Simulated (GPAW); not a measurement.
# Cost against accuracy in the optics of AgBr, part 2 of 2

Aim: to see which settings the spectrum of AgBr depends on, and what each costs. The cell comes from an older database entry, whose edges can differ from later determinations, mostly by under a per cent.

GPAW 26.7.0; DFT, PBE, plane-wave PAW (GPAW data sets), scalar-relativistic, RPA, optical limit.

So far, electronic dielectric constant ε∞, mean over x, y and z (by symmetry where fewer were run): step 4 (dielectric function, RPA) 5.78.

The database entry behind the starting cell differs from later determinations by our own check (about 0.6 % short of the room-temperature cell), so it need not match the best structure at ambient conditions.

## 8. Scissors of 1.6 eV

File df.py:

```python
from gpaw.response.df import DielectricFunction

df = DielectricFunction('full.gpw', frequencies={'type': 'nonlinear', 'domega0': 0.03, 'omega2': 8},
                        ecut=50,
                        eta=0.15,
                        nbands=48,
                        eshift=1.6,
                        txt='df.txt')
for direction in ['x']:
    df.get_dielectric_function(xc='RPA', direction=direction, filename=f'df_{direction}.csv')
```

On the command line:

```sh
$ OMP_NUM_THREADS=1 python df.py
```

What it wrote:

```text
Using integrator: PointIntegrator
NonLinearFrequencyDescriptor(from 0.000 to 100.485 eV, 541 points)
Nonperiodic BCs:  [False False False]
Using integrator: PointIntegrator
NonLinearFrequencyDescriptor(from 0.000 to 100.485 eV, 541 points)
Nonperiodic BCs:  [False False False]

Calculating chi0 body with:
    Ground state adapter containing:
    Number of spins: 1
    Number of kpoints: 1000
    Number of irreducible kpoints: 47
    Number of completely occupied states: 12
    Number of partially occupied states: 12

    Linear response parametrization:
    q_c: [0.0, 0.0, 0.0]
[...]
Calculating chi0 optical extensions with:
    Ground state adapter containing:
    Number of spins: 1
    Number of kpoints: 1000
    Number of irreducible kpoints: 47
    Number of completely occupied states: 12
    Number of partially occupied states: 12

    Linear response parametrization:
    Number of frequency points: 541
    Planewave cutoff: 50.0
    Number of bands: 48
    Number of planewaves: 27
    Broadening (eta): 0.15
Integrating chi0 head and wings.

Symmetries of q_c:
    Direct symmetries (Uq -> q): 48
    Indirect symmetries (TUq -> q): 0
In total 48 allowed symmetries.

47 groups of equivalent kpoints. 95.3% reduction.

Integral kind: spectral function wings
```

Run time: 15 s. Hardware: 1 thread of Arm Neoverse V1, shared host; peak memory 0.24 GiB.

Numbers from this step:

| Property | Result |
| --- | --- |
| electronic dielectric constant ε∞, mean over x, y and z (by symmetry where fewer were run) | 4.728 |
| main peak of Im epsilon, first axis | 6.003 eV |

The runs together. Table of Im ε by photon energy; read off at these points:

| photon energy (eV) | base run | scissors of 1.6 eV |
| --- | --- | --- |
| 0.00 | 0 | 0 |
| 0.50 | 0.0303 | 0.0116 |
| 1.00 | 0.0669 | 0.0242 |
| 1.50 | 0.122 | 0.0392 |
| 2.00 | 0.232 | 0.0584 |
| 2.50 | 0.748 | 0.0859 |
| 3.00 | 2.36 | 0.130 |
| 3.50 | 4.28 | 0.219 |
| 4.00 | 7.91 | 0.548 |
| 4.38 | 10.6 | 1.82 |
| 4.50 | 9.87 | 2.33 |
| 5.00 | 6.80 | 3.67 |
| 5.50 | 4.65 | 6.53 |
| 6.00 | 3.84 | 10.6 |
| 6.50 | 3.47 | 8.31 |
| 7.00 | 3.01 | 4.68 |
| 7.50 | 3.96 | 4.11 |
| 7.91 | 4.11 | 4.45 |
| 8.00 | 3.86 | 4.11 |
| 8.50 | 3.32 | 2.98 |
| 9.00 | 2.80 | 3.70 |
| 9.50 | 2.89 | 4.11 |
| 10.00 | 2.75 | 3.52 |
| 10.50 | 2.79 | 2.90 |
| 11.00 | 2.17 | 2.82 |
| 11.50 | 2.11 | 2.86 |
| 12.00 | 1.95 | 2.86 |
| 12.50 | 1.67 | 2.12 |
| 13.00 | 1.30 | 2.16 |
| 13.50 | 0.983 | 1.90 |

ε∞ goes from 5.78 to 4.73 and the main peak goes from 4.40 to 6.00 eV, at about the same cost with the bands' step included (this step alone took 15 s, against 14 s).

The Im ε (base run) has its highest peak at 4.38 eV. 

## 9. Scissors of 2 eV

df.py: that of step 8 with these lines changed.

```diff
@@ -6,3 +6,3 @@
                         nbands=48,
-                        eshift=1.6,
+                        eshift=2.0,
                         txt='df.txt')
```

On the command line:

```sh
$ OMP_NUM_THREADS=1 python df.py
```

What it wrote:

```text
Using integrator: PointIntegrator
NonLinearFrequencyDescriptor(from 0.000 to 100.485 eV, 541 points)
Nonperiodic BCs:  [False False False]
Using integrator: PointIntegrator
NonLinearFrequencyDescriptor(from 0.000 to 100.485 eV, 541 points)
Nonperiodic BCs:  [False False False]

Calculating chi0 body with:
    Ground state adapter containing:
    Number of spins: 1
    Number of kpoints: 1000
    Number of irreducible kpoints: 47
    Number of completely occupied states: 12
    Number of partially occupied states: 12

    Linear response parametrization:
    q_c: [0.0, 0.0, 0.0]
[...]
Calculating chi0 optical extensions with:
    Ground state adapter containing:
    Number of spins: 1
    Number of kpoints: 1000
    Number of irreducible kpoints: 47
    Number of completely occupied states: 12
    Number of partially occupied states: 12

    Linear response parametrization:
    Number of frequency points: 541
    Planewave cutoff: 50.0
    Number of bands: 48
    Number of planewaves: 27
    Broadening (eta): 0.15
Integrating chi0 head and wings.

Symmetries of q_c:
    Direct symmetries (Uq -> q): 48
    Indirect symmetries (TUq -> q): 0
In total 48 allowed symmetries.

47 groups of equivalent kpoints. 95.3% reduction.

Integral kind: spectral function wings
```

It took 15 s on 1 thread; peak memory 0.24 GiB.

This step gave:

| Item | Value |
| --- | --- |
| electronic dielectric constant ε∞, mean over x, y and z (by symmetry where fewer were run) | 4.542 |
| main peak of Im epsilon, first axis | 6.400 eV |

The runs together. Im ε against photon energy; read off at these points:

| photon energy (eV) | base run | scissors of 2 eV |
| --- | --- | --- |
| 0.00 | 0 | 0 |
| 0.50 | 0.0303 | 0.00959 |
| 1.00 | 0.0669 | 0.0199 |
| 1.50 | 0.122 | 0.0318 |
| 2.00 | 0.232 | 0.0466 |
| 2.50 | 0.748 | 0.0665 |
| 3.00 | 2.36 | 0.0959 |
| 3.50 | 4.28 | 0.145 |
| 4.00 | 7.91 | 0.252 |
| 4.38 | 10.6 | 0.517 |
| 4.50 | 9.87 | 0.767 |
| 5.00 | 6.80 | 2.38 |
| 5.50 | 4.65 | 4.28 |
| 6.00 | 3.84 | 7.87 |
| 6.39 | 4.16 | 10.6 |
| 6.50 | 3.47 | 9.90 |
| 7.00 | 3.01 | 6.83 |
| 7.50 | 3.96 | 4.67 |
| 7.91 | 4.11 | 4.08 |
| 8.00 | 3.86 | 3.88 |
| 8.50 | 3.32 | 3.51 |
| 9.00 | 2.80 | 3.03 |
| 9.50 | 2.89 | 3.96 |
| 10.00 | 2.75 | 3.88 |
| 10.50 | 2.79 | 3.36 |
| 11.00 | 2.17 | 2.83 |
| 11.50 | 2.11 | 2.92 |
| 12.00 | 1.95 | 2.78 |
| 12.50 | 1.67 | 2.82 |
| 13.00 | 1.30 | 2.19 |
| 13.50 | 0.983 | 2.13 |

ε∞ goes from 5.78 to 4.54 and the main peak goes from 4.40 to 6.40 eV, at about the same cost with the bands' step included (this step alone took 15 s, against 14 s).

The Im ε (base run) has its highest peak at 4.38 eV. 

## 10. Cost and result

Times include the step that made the bands; memory is that of the last step alone.

Times are for 1 thread of Arm Neoverse V1, shared host. Results by setting:

| no. | run | electronic dielectric constant ε∞, mean over x, y and z (by symmetry where fewer were run) | main peak of Im epsilon, first axis (eV) | time | memory (GiB) |
| --- | --- | --- | --- | --- | --- |
| 1 | dielectric function, RPA | 5.780 | 4.400 | 88 s | 0.24 |
| 2 | scissors of 0.4 eV | 5.456 | 4.801 | 88 s | 0.24 |
| 3 | scissors of 0.8 eV | 5.179 | 5.201 | 87 s | 0.24 |
| 4 | scissors of 1.2 eV | 4.939 | 5.603 | 88 s | 0.24 |
| 5 | scissors of 1.6 eV | 4.728 | 6.003 | 89 s | 0.24 |
| 6 | scissors of 2 eV | 4.542 | 6.400 | 88 s | 0.24 |

## 11. Outcome

```
electronic dielectric constant ε∞, mean over x, y and z (by symmetry where fewer were run) (RPA) : 5.78
main peak of Im epsilon, first axis                                                              : 4.40 eV
```

What this shows: ε∞ moves most in “scissors of 2 eV” (-21 %), “scissors of 1.6 eV” (-18 %) and “scissors of 1.2 eV” (-15 %). On the mesh the gap is 0.66 eV and the least direct gap 2.62 eV, so on this mesh the band edges lie at different points. Across the runs of step 10 the electronic dielectric constant ε∞, mean over x, y and z (by symmetry where fewer were run) runs from 4.54 (scissors of 2 eV) to 5.78 (dielectric function, RPA). Excitons and phonon-assisted transitions are missing; PBE gaps are as a rule too small, which pulls the onset down and ε∞ up. The sum runs over mesh points, so small or evenly spaced maxima can still be ripples of the mesh. In this version of GPAW the matrix elements of the optical limit are incomplete, which can lower ε − 1 by up to a tenth where first-row anions or d states rule, and shift it by more in d metals.

[Machine, clock and banner lines and Python warnings are left out of the logs.]

[Logs are printed without paths, hosts, clocks, repeated set-up lines and the standing remarks that a program may print on its own settings, such as how far it seeks lower states.]

[Hosts, paths, dates, database ids (printed as entryN), source tags and the programs' standing remarks are cut or masked in the printed files.]
